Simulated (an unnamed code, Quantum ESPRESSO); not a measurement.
# VS2 monolayer: the Hubbard U worked by hand

Given the printed responses of VS2 monolayer, obtain U by hand and check it against the program.

Calculated with the unnamed code; PBE, U by linear response; plane waves, U on orthogonalised atomic orbitals unless named otherwise, collinear spin, no spin–orbit coupling.

**1. Set-up**

The cell holds 3 atoms: 1 V and 2 S. Cell: a = 3.270 Å, b = 3.270 Å, c = 17.840 Å, α = 90.0°, β = 90.0°, γ = 120.0°. It derives from VS2. one layer cut from the bulk crystal, unrelaxed, 15 A of vacuum. Vacuum lies along c.

The cell comes from a database of computed structures, and need not be the one that the compound takes in experiment.

**2. The response run**

File input.yaml:

```yaml
crystal:
  lattice:
    - [3.269665028, 2.89e-07, 0.0]
    - [-1.634832764, 2.831612832, 0.0]
    - [0.0, 0.0, 17.840478]
  atoms:
    - { symbol: V, position: [0.0, 0.0, 0.5], spin: 1.3 }
    - { symbol: S, position: [0.333333333, 0.666666667, 0.420392] }
    - { symbol: S, position: [0.666666667, 0.333333333, 0.579608] }
magnetization:
  spin_polarized: true
kpoints:
  mp_grid: { grid: [6, 6, 1] }
hamiltonian:
  xc: pbe
  hubbard:
    sites: [{ species: V, l: d, u_eff: linear-response }]
    projectors: ortho-atomic
    lr: { qmesh: [2, 2, 1] }
  pseudopotentials: { kind: nc, accuracy: standard }
scf:
  occupations: { method: fermi_dirac, width: 0.05 }
output:
  eigenvalues: true
basis:
  ecutwfc: 1034.03
```

Started as:

```bash
> dft run input.yaml --threads 4 --pin off --max-ram 8192MiB --backend cpu --events-out ev --progress --plain --runs-dir out
```

Numbers of over 12 decimals in the logs are rounded to 6 here.

What it wrote:

```text
Warning: basis.ecutwfc = 1034.03 eV is below the records' recommended 1142.878222 eV, and the density's cutoff is lower with it unless basis.ecutrho_ratio is high enough to keep the records' density cutoff: compare with a run at a higher cutoff
Engine: dft, aarch64-unknown-linux-gnu
Pseudopotentials: kind: nc
[...]
k-point 1 ↑: bands = [... 9 lower, -3.4352, -2.9701, -2.2003, -1.9240, -0.4907, -0.1569, 0.9804, 1.7908, ... 1 higher]
  k-point 2 ↑: bands = [... 9 lower, -4.2316, -3.3598, -2.7930, -2.3633, -0.5527, -0.2064, 1.1640, 1.8519, ... 1 higher]
  k-point 12 ↓: bands = [... 9 lower, -3.7468, -3.3216, -2.6156, 0.1106, 1.3625, 2.8214, 2.8428, 3.5511, ... 1 higher]
Occupation matrices written to <dir>
[key lines of the parts left out:]
SCF converged after 3 iterations
Magnetization: 1.1106 μB (13.0553 up, 11.9447 down)
Free energy (F): -2605.311614 eV
Fermi energy:    -1.237769 eV
```

The job ended after 62 s (4 threads of Arm Neoverse V2, shared host; peak memory 1.1 GiB).

The cell holds one V shell, so at each wavevector the bare response χ₀ and the screened one χ are single numbers (electrons per eV of shift):

| q (fractions) | weight | χ₀ | χ |
| --- | --- | --- | --- |
| 0 0 0 | 0.25 | -0.7324 | -0.2057 |
| 0 -0.5 0 | 0.75 | -1.95 | -0.1782 |

**3. U from the wavevectors**

In the supercell that the mesh stands for, the matrices χ₀ and χ are diagonal in q. The on-site element of χ₀⁻¹ − χ⁻¹ is then the weighted mean of 1/χ₀(q) − 1/χ(q):

| q | 1/χ₀ | 1/χ | difference (eV) | × weight |
| --- | --- | --- | --- | --- |
| 0 0 0 | -1.365 | -4.861 | 3.496 | 0.874 |
| 0 -0.5 0 | -0.513 | -5.612 | 5.099 | 3.824 |

The sum is U = 4.70 eV.

**4. Outcome**

| Property | Result |
| --- | --- |
| U by hand | 4.70 eV |
| the program's plain matrix element | 4.70 eV |
| the U that it reports | 4.76 eV |

In words: The hand sum gives 4.70 eV against the program's plain element of 4.70 eV; it reports 4.76 eV, after a correction for the finite mesh. The point q = 0 alone, where all images are shifted together, would give 3.50 eV. Inverting the averaged responses instead, 1/⟨χ₀⟩ − 1/⟨χ⟩ = 4.80 eV, leaves out how a shift on one site moves its neighbours. U belongs to the state on which the response was measured and to the projectors (ortho-atomic); the state printed in the log is the closing SCF at the computed U.

[Logs and program files are shortened in this print: banners, set-up blocks, solver, clock and traceback lines can be left out without a mark of their own.]

[Logs are printed without paths, hosts, clocks, repeated set-up lines and the standing remarks that a program may print on its own settings, such as how far it seeks lower states.]

[Hosts, paths, dates, database ids (printed as entryN), source tags and the programs' standing remarks are cut or masked in the printed files.]

[Where a cell is said to come from a database of computed structures, the database is the Materials Project.]

[This study's Quantum ESPRESSO runs used version 7.5.]
